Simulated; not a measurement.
# The complex V_Al-O_N in AlN (F-43m) at charge −2, part 2 of 2

Wanted: the geometry of V_Al-O_N at charge −2 in AlN (F-43m), and the states that it brings. We take a cell of 54 host atoms with 1 site emptied and O put on another atom's site.

Plane-wave PAW DFT, r2SCAN; relaxation and single points of a defect supercell at fixed charge in a uniform background.

So far: The structure; Relaxing the atoms, r2SCAN.

## (3) Levels and charges at this geometry

Level of this step: plane-wave PAW DFT, r2SCAN; single point of a charged defect supercell on the structure relaxed with r2SCAN; PAW set soft_1.

The relaxed structure is kept and the sampling changed to a 2×2×2 shifted mesh. This run also reports how far each state near the gap is spread.

The sampling is now a 2×2×2 shifted mesh.

The input, qm2.point/input.yaml:

```yaml
crystal:
  checkpoint: "../qm2.relax.run"
  host: checkpoint
total_charge: -2
basis:
  ecutwfc: 500
  xc_grid: 2
hamiltonian:
  xc: r2scan
  pseudopotentials: { kind: paw, paw: { folder: soft_1 } }
kpoints:
  mp_grid: { grid: [2, 2, 2], shift: [0.5, 0.5, 0.5] }
scf:
  occupations: { method: fermi_dirac, width: 0.01 }
  max_iter: 80
output:
  forces: true
  eigenvalues: true
  charged_corrections:
    epsilon: 4.64
    static_epsilon: 8.51
    defect_position: [0.375, 0.541667, 0.708333]
  eigenstates: { localisation: true }
  populations: true
checkpoint:
  read: "../qm2.relax.run"
  write: "../qm2.point.run"
  compress: false
  write_wavefunctions: false
  write_every: 100000
```

Command:

```bash
> dft run input.yaml --threads 4 --pin off --max-ram 7536MiB --backend cpu --events-out ev --progress --plain --runs-dir out
```

Numbers of over 12 decimals in the logs are rounded to 6 here.

What it wrote:

```text
[...]
crystal.checkpoint: the structure is that of <dir>, a `relax` run, at its step 6: its result, under r2scan at a charge of -2 e; 53 atoms read, 0 with a starting moment; crystal.structure_sha256 for this input is
[...]
Crystal: 53 atoms, lattice volume = 563.102 Å³
Basis set: ecut = 500 eV, 14331 PW (Γ), exchange–correlation on 144×144×144 points (8 copies of the dense FFT grid, shifted against one another)
Bands: 161, of which v1, the nominal top of the filled ones, is band 108 counted from 1 (107 counted from 0)
Symmetry: 1 space group operations
[...]
k-points: 4 of 8 (time reversal used)
[...]
Stability of the state it starts from, as read at its close in the unpolarized treatment: not read negative (Ritz values of 1 − χ₀K, real part plus size of imaginary part, from 0.97 to 1.3, by its mixing steps under no symmetry)
[...]
SCF iter   7: F=-24688.214924 eV  HF=-24688.214924 eV  |F-HF|=2.09e-9  |Δ(HF+E_count)|=   1.24e-8  Δρ=1.43e-6  dr2=1.34e-8  dr2_τ=1.28e-9  ethr=4.63e-11  ⟨swp⟩=16.0  Hψ=3546  notcnv=0
SCF 1 converged in 7 iterations: F = -24688.214924 eV  dr2 = 1.34e-8
[...]
SCF converged after 7 iterations
Free energy (F): -24688.214924 eV
[...]
Internal energy: -24688.214924 eV  (E = F + TS)
E sigma→0 (E₀):  -24688.214924 eV
Fermi energy:    9.417137 eV
[...]
--- Forces (eV/Å), atoms counted from 1 ---
  atom   1  Al     0.03693396     0.04113539     0.04771110
  atom   2  N     -0.04052548    -0.03374630    -0.03623812
  [... 15 atoms left out ...]
  atom  18  N     -0.11873718     0.05157801     0.05128252
  [... 6 atoms left out ...]
  atom  25  Al     0.02332513     0.01823431     0.04056384
  [... 3 atoms left out ...]
  atom  29  Al     0.05532161     0.03030383     0.05472106
  atom  30  O      0.04826874    -0.06132576     0.04919505
  [... 2 atoms left out ...]
  atom  33  Al     0.03399227     0.04051889     0.00650406
  atom  34  N      0.05192793     0.05257039    -0.12190265
  atom  35  N     -0.12568778    -0.12337746    -0.12719014
  [... 10 atoms left out ...]
  atom  46  Al     0.04030670     0.01904468     0.02482446
  [... 3 atoms left out ...]
  atom  50  Al     0.02262950     0.05735270     0.04073383
  [... 1 atom left out ...]
  atom  52  Al     0.01376785     0.04213086     0.03874784
  [... 1 atom left out ...]
  max |Σ_I F_I| component: 1.72e-2 eV/Å
--- Charged-cell corrections in eV (Makov–Payne, q = -2.000 e, ε = 4.640 of the electrons, 8.510 with the ions) ---
[...]
E_corr1          = +2.170906  (monopole, q²α_M/2εL)
  F Makov-Payne    = n/a  (the rows are of the electrons' constant alone; dft place-levels tells what screens the charge)
[...]
--- Band table (eV) ---
[...]
[... further k-points left out ...]
--- Löwdin populations: 53 sites ---
  site symbol       q [e]
     0     Al      1.9104
     1      N      6.0592
  [... 15 atoms left out ...]
    17      N      6.1045
  [... 6 atoms left out ...]
    24     Al      1.8336
  [... 3 atoms left out ...]
    28     Al      1.8333
    29      O      6.8450
  [... 2 atoms left out ...]
    32     Al      1.9175
    33      N      6.1046
    34      N      6.1068
  [... 10 atoms left out ...]
    45     Al      1.8336
  [... 3 atoms left out ...]
    49     Al      1.9182
  [... 1 atom left out ...]
    51     Al      1.9170
  [... 1 atom left out ...]
  spilling = 0.008509 (of n_electrons = 216.000000)
```

It took 45 s on 4 threads of Arm Neoverse V1, shared host; peak memory 2.5 GiB.

Reading the cycles: dr2 is the Hartree energy of the density residual (eV), the measure of convergence; HF is the Harris–Foulkes estimate of the energy, which meets the free energy F at convergence.

Under r2SCAN at a 2×2×2 shifted mesh the largest force component on this structure is 0.13 eV/Å, so it isn't at rest in these settings.

From eigenstates.tsv, first k-point; energies on the run's zero. The participation number counts the atoms that a state is spread over, of 53; bands count from 0.

| spin | band | energy (eV) | occupation | participation | largest share on | share |
| --- | --- | --- | --- | --- | --- | --- |
| both | 102 | 6.240 | 2.00 | 13.2 | N18 | 0.17 |
| both | 103 | 6.292 | 2.00 | 13.2 | N35 | 0.22 |
| both | 104 | 6.355 | 2.00 | 10.5 | N35 | 0.25 |
| both | 105 | 6.904 | 2.00 | 7.3 | N18 | 0.21 |
| both | 106 | 7.850 | 2.00 | 3.6 | N35 | 0.49 |
| both | 107 | 8.066 | 2.00 | 3.7 | N34 | 0.36 |
| both | 108 | 11.428 | 0.00 | 47.5 | Al36 | 0.03 |
| both | 109 | 11.476 | 0.00 | 46.8 | Al9 | 0.03 |
| both | 110 | 11.542 | 0.00 | 46.9 | Al42 | 0.03 |
| both | 111 | 11.624 | 0.00 | 48.7 | N43 | 0.04 |
| both | 112 | 12.268 | 0.00 | 43.7 | Al7 | 0.04 |

Under r2SCAN at the first k-point of a 2×2×2 shifted mesh, the highest filled state is spread over 4 of 53 atoms, and the lowest empty one, 3.36 eV above it, is spread over 47 of 53 atoms.

Valence electrons by atom (Löwdin), nearest atoms first, with the excess over far atoms of the same element, which can also hold differences between inequivalent host sites (the log counts sites from 0):

| atom | distance from the centre (Å) | electrons | excess |
| --- | --- | --- | --- |
| O30 | 1.20 | 6.845 | - |
| Al46 | 2.38 | 1.834 | -0.077 |
| Al25 | 2.38 | 1.834 | -0.077 |
| Al29 | 2.38 | 1.833 | -0.077 |
| N34 | 2.53 | 6.105 | 0.040 |
| N18 | 2.54 | 6.105 | 0.040 |
| N35 | 2.54 | 6.107 | 0.042 |
| Al50 | 3.19 | 1.918 | 0.007 |

From the caveats of place-levels on the r2SCAN run of this state at a 2×2×2 shifted mesh, each cut to its opening words:

- charge −2: it parts from the run at its places by a charge that spreads by about 1.5 Å along one vector (1.3 Å or more is wide), by its potential at epsilon 4.64, taken [...]
- charge −2: its alignment with the host at atomic sites is doubtful: the mean over the far sites moves by +0.0611 eV from their farther parts to their nearer, more than [...]
- charge −2: the far atoms show a dipole or second moment of the defect's charge, for which the correction takes or leaves out 1.11 eV: further moments aren't read, and the [...]
- charge −2: its displacements don't fall off away from the defect: farther atoms stand 0.018 Å off the host's places

## (4) What came out

```yaml
charge: −2
total_moment: none, the run has no spin polarisation
energy_gained_in_the_first_finished_relaxation_of_this_state_as_set_up: 3.63 eV, from the randomly displaced start
largest_displacement_from_the_ideal_sites: 0.25 Å
atoms_nearest_to_the_centre: O 1.20, Al 2.38, Al 2.38, Al 2.38, N 2.53, N 2.54, N 2.54 Å
highest_filled_state_at_the_first_k_point: spread over 4 of 53 atoms
lowest_empty_state_at_the_first_k_point: 3.36 eV above it, spread over 47 of 53 atoms
```

In words: At charge −2 the cell relaxes by 3.63 eV from its start (a figure that depends in part on that start) in its first finished relaxation; after the last one (r2SCAN) atoms stand up to 0.25 Å from the ideal sites; at the first k-point the highest filled state is spread over 4 of 53 atoms and the lowest empty one lies 3.36 eV above it. place-levels (r2SCAN) holds charge −2 at 0 μB (lowest) and 2 μB (2.94 eV over the lowest), and puts (−1/−2) at 2.50 eV and (−2/−3) at 4.75 eV (with band filling) above the valence top, with a gap of 3.92 eV. The energy fell by 3.631 eV from the randomly displaced start; against the sites as typed, O30 ends farthest off, by 0.25 Å, once the mean shift is taken out. Against a neutral run at the same places, place-levels reads the difference in charge as wide (1.50 Å where it is widest against the cell, wide from 1.31 Å); the carrier so read can be that of either run. Limits: r2SCAN makes the gap too small and tends to spread out bound carriers; force components of up to 0.13 eV/Å remain in a run at the final settings.

[Logs are printed without paths, hosts, clocks, repeated set-up lines and the standing remarks that a program may print on its own settings, such as how far it seeks lower states.]

[Hosts, paths, dates, database ids (printed as entryN), source tags and the programs' standing remarks are cut or masked in the printed files.]

[A defect's name tells the site on which it was built; relaxed atoms can leave that site.]

[For some hosts the program warned that the k-mesh of the response run may be too coarse for force constants and the static dielectric constant; such warnings are not shown here.]
